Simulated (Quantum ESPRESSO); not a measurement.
# Bands by layer and vacuum level of the (100) face of bcc Na (8-atom slab)

Aim: the bands that angle-resolved photoemission would see on the (100) face of bcc Na (8-atom slab), and the vacuum level.

Program: Quantum ESPRESSO 7.5. Level of theory: DFT, PBEsol, plane waves, ultrasoft GBRV pseudopotentials, scalar-relativistic. Results are calculated unless marked as measured.

## 1. The structure

The cell holds 8 atoms: 8 Na. Its edges and angles: a = 4.282 Å, b = 4.282 Å, c = 27.987 Å, α = 90.0°, β = 90.0°, γ = 90.0°. It derives from Na. How the cell was made: stoichiometric; both faces alike. Regions: L1, 1 atom (1 Na); L2, 1 atom (1 Na); L3, 1 atom (1 Na); mid, 2 atoms (2 Na); rest, 3 atoms (3 Na). Vacuum lies along c.

Coordinates:

```cif
data_structure
_symmetry_space_group_name_H-M 'P 1'
_symmetry_Int_Tables_number 1
_cell_length_a 4.2820
_cell_length_b 4.2820
_cell_length_c 27.9870
_cell_angle_alpha 90.000
_cell_angle_beta 90.000
_cell_angle_gamma 90.000
_cell_volume 513.16
loop_
_atom_site_label
_atom_site_type_symbol
_atom_site_fract_x
_atom_site_fract_y
_atom_site_fract_z
_atom_site_occupancy
Na1 Na 0.00000 0.00000 0.76775 1
Na2 Na 0.50000 0.50000 0.69125 1
Na3 Na 0.00000 0.00000 0.61475 1
Na4 Na 0.50000 0.50000 0.53825 1
Na5 Na 0.00000 0.00000 0.46175 1
Na6 Na 0.50000 0.50000 0.38525 1
Na7 Na 0.00000 0.00000 0.30875 1
Na8 Na 0.50000 0.50000 0.23225 1
```

## 2. Relaxing the atoms

Levels and vacuum steps follow bond lengths, so the atoms are relaxed first. 2 atoms are held to stand for the bulk.

Input file relax.in:

```
&control
  calculation = 'relax'
  prefix = 'pes'
  outdir = './tmp'
  pseudo_dir = './pp'
  tprnfor = .true.
  nstep = 45
  forc_conv_thr = 0.00117
/
&system
  ibrav = 0
  nat = 8
  ntyp = 1
  ecutwfc = 40.0
  ecutrho = 200.0
  occupations = 'smearing'
  nbnd = 44
  smearing = 'fd'
  degauss = 0.00367
/
&electrons
  conv_thr = 4.8e-08
  mixing_beta = 0.3
  electron_maxstep = 120
  mixing_mode = 'local-TF'
/
&ions
/
ATOMIC_SPECIES
Na 22.9898 na_pbesol_v1.5.uspp.F.UPF
CELL_PARAMETERS angstrom
 4.282000000 0.000000000 0.000000000
 0.000000000 4.282000000 0.000000000
 0.000000000 0.000000000 27.987000000
ATOMIC_POSITIONS crystal
Na 1.000000000 1.000000000 0.767749312
Na 0.500000000 0.500000000 0.691249509
Na 1.000000000 1.000000000 0.614749705
Na 0.500000000 0.500000000 0.538249902 0 0 0
Na 1.000000000 1.000000000 0.461750098 0 0 0
Na 0.500000000 0.500000000 0.385250295
Na 1.000000000 1.000000000 0.308750491
Na 0.500000000 0.500000000 0.232250688
K_POINTS automatic
8 8 1 0 0 0
```

Started as:

```console
$ OMP_NUM_THREADS=1 mpirun -n 4 pw.x -nk 4 -in relax.in > relax.out
```

The log of the run:

```text
Program PWSCF v.7.5 starts

     This program is part of the open-source Quantum ESPRESSO suite
     for quantum simulation of materials; please cite
         "P. Giannozzi et al., J. Phys.:Condens. Matter 21 395502 (2009);
         "P. Giannozzi et al., J. Phys.:Condens. Matter 29 465901 (2017);
         "P. Giannozzi et al., J. Chem. Phys. 152 154105 (2020);
          URL
     in publications or presentations arising from this work. More details at

     Parallel version (MPI & OpenMP), running on       4 processor cores
     Number of MPI processes:                 4
     Threads/MPI process:                     1

     MPI processes distributed on     1 nodes
     28270 MiB available memory on the printing compute node when the environment starts

     Current dimensions of program PWSCF are:
     Max number of different atomic species (ntypx) = 10
     Max number of k-points (npk) =  40000
     Max angular momentum in pseudopotentials (lmaxx) =  4
     Message from routine setup:
     using ibrav=0 with symmetry is DISCOURAGED, use correct ibrav instead

     K-points division:     npool     =       4
     Subspace diagonalization in iterative solution of the eigenvalue problem:
     a serial algorithm will be used

     G-vector sticks info
     --------------------
     sticks:   dense  smooth     PW     G-vecs:    dense   smooth      PW
     Sum        1041     845    241               165439   118393   18939

     Using Slab Decomposition

     bravais-lattice index     =            0
     lattice parameter (alat)  =       8.0918  a.u.
     unit-cell volume          =    3462.9504 (a.u.)^3
     number of atoms/cell      =            8
     number of atomic types    =            1
     number of electrons       =        72.00
     number of Kohn-Sham states=           44
     kinetic-energy cutoff     =      40.0000  Ry
     charge density cutoff     =     200.0000  Ry
     scf convergence threshold =      4.8E-08
     mixing beta               =       0.3000
     number of iterations used =            8  local-TF  mixing
     energy convergence thresh.=      1.0E-04
     force convergence thresh. =      1.2E-03
     Exchange-correlation= SLA  PW   PSX  PSC
                           (   1   4  10   8   0   0   0)
     nstep                     =           45

     celldm(1)=   8.091807  celldm(2)=   0.000000  celldm(3)=   0.000000
     celldm(4)=   0.000000  celldm(5)=   0.000000  celldm(6)=   0.000000

     crystal axes: (cart. coord. in units of alat)
               a(1) = (   1.000000   0.000000   0.000000 )
               a(2) = (   0.000000   1.000000   0.000000 )
               a(3) = (   0.000000   0.000000   6.535965 )

     reciprocal axes: (cart. coord. in units 2 pi/alat)
               b(1) = (  1.000000  0.000000  0.000000 )
               b(2) = (  0.000000  1.000000  0.000000 )
               b(3) = (  0.000000  0.000000  0.153000 )

     PseudoPot. # 1 for Na read from file:
     ./pp/na_pbesol_v1.5.uspp.F.UPF
     Pseudo is Ultrasoft, Zval =  9.0
     Generated by new atomic code, or converted to UPF format
     Using radial grid of  819 points,  5 beta functions with:
                l(1) =   0
                l(2) =   0
                l(3) =   1
                l(4) =   1
                l(5) =   2
     Q(r) pseudized with  8 coefficients,  rinner =    1.250   1.250   1.250
                                                       1.250   1.250

     atomic species   valence    mass     pseudopotential
     Na                9.00    22.98980     Na( 1.00)

     16 Sym. Ops., with inversion, found ( 8 have fractional translation)

   Cartesian axes

     site n.     atom                  positions (alat units)
         1        Na     tau(   1) = (   1.0000000   1.0000000   5.0179823  )
         2        Na     tau(   2) = (   0.5000000   0.5000000   4.5179823  )
         3        Na     tau(   3) = (   1.0000000   1.0000000   4.0179822  )
         4        Na     tau(   4) = (   0.5000000   0.5000000   3.5179823  )
         5        Na     tau(   5) = (   1.0000000   1.0000000   3.0179822  )
         6        Na     tau(   6) = (   0.5000000   0.5000000   2.5179823  )
         7        Na     tau(   7) = (   1.0000000   1.0000000   2.0179822  )
         8        Na     tau(   8) = (   0.5000000   0.5000000   1.5179823  )

     number of k points=    15  Fermi-Dirac smearing, width (Ry)=  0.0037
                       cart. coord. in units 2pi/alat
        k(    1) = (   0.0000000   0.0000000   0.0000000), wk =   0.0312500
        k(    2) = (   0.0000000   0.1250000   0.0000000), wk =   0.1250000
        k(    3) = (   0.0000000   0.2500000   0.0000000), wk =   0.1250000
        k(    4) = (   0.0000000   0.3750000   0.0000000), wk =   0.1250000
        k(    5) = (   0.0000000  -0.5000000   0.0000000), wk =   0.0625000
        k(    6) = (   0.1250000   0.1250000   0.0000000), wk =   0.1250000
        k(    7) = (   0.1250000   0.2500000   0.0000000), wk =   0.2500000
        k(    8) = (   0.1250000   0.3750000   0.0000000), wk =   0.2500000
        k(    9) = (   0.1250000  -0.5000000   0.0000000), wk =   0.1250000
        k(   10) = (   0.2500000   0.2500000   0.0000000), wk =   0.1250000
        k(   11) = (   0.2500000   0.3750000   0.0000000), wk =   0.2500000
        k(   12) = (   0.2500000  -0.5000000   0.0000000), wk =   0.1250000
        k(   13) = (   0.3750000   0.3750000   0.0000000), wk =   0.1250000
        k(   14) = (   0.3750000  -0.5000000   0.0000000), wk =   0.1250000
        k(   15) = (  -0.5000000  -0.5000000   0.0000000), wk =   0.0312500

     Dense  grid:   165439 G-vectors     FFT dimensions: (  40,  40, 240)

     Smooth grid:   118393 G-vectors     FFT dimensions: (  36,  36, 216)

     Estimated max dynamical RAM per process >     250.81 MB

     Estimated total dynamical RAM >     882.06 MB

     Initial potential from superposition of free atoms

     starting charge      71.9486, renormalised to      72.0000

     negative rho (up, down):  4.700E-04 0.000E+00
     Starting wfcs are   40 randomized atomic wfcs +    4 random wfcs

     total cpu time spent up to now is        1.6 secs

     per-process dynamical memory:   144.1 Mb

     Self-consistent Calculation

     iteration #  1     ecut=    40.00 Ry     beta= 0.30
     Davidson diagonalization with overlap
     ethr =  1.00E-02,  avg # of iterations =  5.4

     Threshold (ethr) on eigenvalues was too large:
     Diagonalizing with lowered threshold

     Davidson diagonalization with overlap
     ethr =  3.26E-04,  avg # of iterations =  4.0

[...]
Threshold (ethr) on eigenvalues was too large:
     Diagonalizing with lowered threshold

[...]
negative rho (up, down):  1.697E-06 0.000E+00

[...]
negative rho (up, down):  7.648E-07 0.000E+00

[...]
negative rho (up, down):  3.941E-08 0.000E+00

[...]
total energy              =    -761.27347698 Ry
[...]
total energy              =    -761.27347687 Ry
     estimated scf accuracy    <          4.0E-09 Ry

     iteration #  7     ecut=    40.00 Ry     beta= 0.30
[...]
End of self-consistent calculation

[...]
k = 0.0000-0.5000 0.0000 ( 14740 PWs)   bands (ev):

[...]
k = 0.1250 0.3750 0.0000 ( 14754 PWs)   bands (ev):

[...]
k = 0.1250-0.5000 0.0000 ( 14778 PWs)   bands (ev):

[...]
k = 0.2500 0.2500 0.0000 ( 14756 PWs)   bands (ev):

[...]
k = 0.2500 0.3750 0.0000 ( 14814 PWs)   bands (ev):

[...]
k = 0.2500-0.5000 0.0000 ( 14838 PWs)   bands (ev):

[...]
1.6302   1.6302   2.4924   2.4924

          k = 0.3750 0.3750 0.0000 ( 14840 PWs)   bands (ev):

[...]
1.6372   1.6523   1.9563   2.2903

          k = 0.3750-0.5000 0.0000 ( 14828 PWs)   bands (ev):

[...]
2.0050   2.0050   2.2018   2.2019

          k =-0.5000-0.5000 0.0000 ( 14888 PWs)   bands (ev):

[...]
1.3994   1.3994   1.8769   1.8769

     the Fermi energy is    -0.1325 ev

!    total energy              =    -761.27347685 Ry
     estimated scf accuracy    <          2.0E-10 Ry
     smearing contrib. (-TS)   =      -0.00209768 Ry
     internal energy E=F+TS    =    -761.27137917 Ry

     The total energy is F=E-TS. E is the sum of the following terms:
     one-electron contribution =   -2077.51776894 Ry
     hartree contribution      =    1036.26555551 Ry
     xc contribution           =    -112.36053970 Ry
     ewald contribution        =     392.34137396 Ry

     convergence has been achieved in   7 iterations

     Forces acting on atoms (cartesian axes, Ry/au):

     atom    1 type  1   force =     0.00000000    0.00000000   -0.00133561
     atom    2 type  1   force =     0.00000000    0.00000000   -0.00031469
     atom    3 type  1   force =     0.00000000    0.00000000    0.00033928
     atom    4 type  1   force =     0.00000000    0.00000000    0.00022934
     atom    5 type  1   force =     0.00000000    0.00000000   -0.00022934
     atom    6 type  1   force =     0.00000000    0.00000000   -0.00033928
     atom    7 type  1   force =     0.00000000    0.00000000    0.00031469
     atom    8 type  1   force =     0.00000000    0.00000000    0.00133561

     Total force =     0.001999     Total SCF correction =     0.000024
     Energy error            =      8.1E-05 Ry
     Gradient error          =      1.3E-03 Ry/Bohr

     number of scf cycles    =   9
     number of bfgs steps    =   8

     energy             old  =    -761.2733962326 Ry
     energy             new  =    -761.2734768536 Ry

     CASE: energy            _new < energy            _old

     new trust radius        =       0.0379247577 bohr
     new conv_thr            =       0.0000000005 Ry

ATOMIC_POSITIONS (crystal)
Na               1.0000000000        1.0000000000        0.7656438564
Na               0.5000000000        0.5000000000        0.6912318937
Na               1.0000000000        1.0000000000        0.6155948152
Na               0.5000000000        0.5000000000        0.5382499020    0   0   0
Na               1.0000000000        1.0000000000        0.4617500980    0   0   0
Na               0.5000000000        0.5000000000        0.3844051848
Na               1.0000000000        1.0000000000        0.3087681063
Na               0.5000000000        0.5000000000        0.2343561436

     XML data file
     NEW-OLD atomic charge density approx. for the potential

     negative rho (up, down):  2.366E-05 0.000E+00

     total cpu time spent up to now is      316.2 secs

     per-process dynamical memory:   159.1 Mb

     Self-consistent Calculation

     iteration #  1     ecut=    40.00 Ry     beta= 0.30
     Davidson diagonalization with overlap
     ethr =  1.00E-06,  avg # of iterations =  5.0

     Threshold (ethr) on eigenvalues was too large:
     Diagonalizing with lowered threshold

     Davidson diagonalization with overlap
     ethr =  1.17E-08,  avg # of iterations =  4.1

     negative rho (up, down):  8.239E-06 0.000E+00

     total cpu time spent up to now is      326.9 secs

     total energy              =    -761.27356376 Ry
     estimated scf accuracy    <       0.00001147 Ry

     iteration #  2     ecut=    40.00 Ry     beta= 0.30
     Davidson diagonalization with overlap
     ethr =  1.59E-08,  avg # of iterations =  1.7

     negative rho (up, down):  5.873E-06 0.000E+00

     total cpu time spent up to now is      331.0 secs

     total energy              =    -761.27356730 Ry
     estimated scf accuracy    <       0.00000766 Ry

     iteration #  3     ecut=    40.00 Ry     beta= 0.30
     Davidson diagonalization with overlap
     ethr =  1.06E-08,  avg # of iterations =  2.7

     negative rho (up, down):  5.837E-07 0.000E+00

     total cpu time spent up to now is      335.3 secs

     total energy              =    -761.27357201 Ry
     estimated scf accuracy    <       0.00000034 Ry

     iteration #  4     ecut=    40.00 Ry     beta= 0.30
     Davidson diagonalization with overlap
     ethr =  4.71E-10,  avg # of iterations =  3.3

     negative rho (up, down):  2.760E-08 0.000E+00

     total cpu time spent up to now is      339.6 secs

     total energy              =    -761.27357289 Ry
     estimated scf accuracy    <       0.00000017 Ry

     iteration #  5     ecut=    40.00 Ry     beta= 0.30
     Davidson diagonalization with overlap
     ethr =  2.42E-10,  avg # of iterations =  3.3

     total cpu time spent up to now is      343.9 secs

     total energy              =    -761.27357303 Ry
     estimated scf accuracy    <       0.00000002 Ry

     iteration #  6     ecut=    40.00 Ry     beta= 0.30
     Davidson diagonalization with overlap
     ethr =  2.73E-11,  avg # of iterations =  3.9

     total cpu time spent up to now is      348.6 secs

     total energy              =    -761.27357288 Ry
     estimated scf accuracy    <          8.4E-09 Ry

     iteration #  7     ecut=    40.00 Ry     beta= 0.30
     Davidson diagonalization with overlap
     ethr =  1.17E-11,  avg # of iterations =  3.5

     total cpu time spent up to now is      352.2 secs

     End of self-consistent calculation

          k = 0.0000 0.0000 0.0000 ( 14823 PWs)   bands (ev):

[...]
2.2152   3.3482   3.3997   4.6074

          k = 0.0000 0.1250 0.0000 ( 14773 PWs)   bands (ev):

[...]
2.3321   2.8572   3.1688   3.5149

          k = 0.0000 0.2500 0.0000 ( 14786 PWs)   bands (ev):

[...]
1.6763   2.0620   2.3673   2.7457

          k = 0.0000 0.3750 0.0000 ( 14772 PWs)   bands (ev):

   -53.3142 -53.3142 -52.9897 -52.9891 -52.9807 -52.9807 -52.9350 -52.9350
   -25.4044 -25.4044 -25.3922 -25.3922 -25.3884 -25.3884 -25.0851 -25.0842
   -25.0746 -25.0740 -25.0738 -25.0706 -25.0646 -25.0644 -25.0624 -25.0623
   -25.0614 -25.0605 -25.0202 -25.0202 -25.0194 -25.0194 -25.0175 -25.0175
    -2.0566  -1.7538  -1.2495  -0.5647  -0.0256   0.2191   0.2905   0.7279
     1.1660   1.4431   2.0204   2.2729

          k = 0.0000-0.5000 0.0000 ( 14740 PWs)   bands (ev):

   -53.3142 -53.3142 -52.9894 -52.9894 -52.9807 -52.9807 -52.9350 -52.9350
   -25.4044 -25.4044 -25.3928 -25.3928 -25.3884 -25.3884 -25.0854 -25.0854
   -25.0743 -25.0743 -25.0722 -25.0722 -25.0645 -25.0645 -25.0626 -25.0626
   -25.0609 -25.0609 -25.0
```

The job ended after 5.9 min (4 MPI ranks of Arm Neoverse V2, shared host).

The steps of the relaxation:

```csv
step,energy less that of the first step (eV),largest force (eV/Å)
1,0.0000,0.0519
2,-0.0001,0.0484
3,-0.0003,0.0487
4,-0.0005,0.0478
5,-0.0007,0.0470
6,-0.0012,0.0454
7,-0.0018,0.0431
8,-0.0026,0.0397
9,-0.0037,0.0343
10,-0.0050,0.0263
```

The atoms that moved most (Å):

```csv
atom,dx,dy,dz,length
Na1,0.000,0.000,-0.059,0.059
Na8,0.000,0.000,0.059,0.059
Na6,0.000,0.000,-0.024,0.024
Na3,0.000,0.000,0.024,0.024
```

This step gave:

| Property | Result |
| --- | --- |
| free energy | -10357.6546 eV |
| Fermi energy | -0.1342 eV |

The relaxation ends 0.6 meV an atom lower, with a reported largest force of 0.026 eV/Å.

(Continued in part 2 of 9.)

[Logs are printed without paths, hosts, clocks, repeated set-up lines and the standing remarks that a program may print on its own settings, such as how far it seeks lower states.]

[Hosts, paths, dates, database ids (printed as entryN), source tags and the programs' standing remarks are cut or masked in the printed files.]

[Maps of the electrostatic potential energy from the unnamed code leave out the sawtooth potential of an applied field or a dipole correction, so their vacuum need not be flat; work functions include it.]
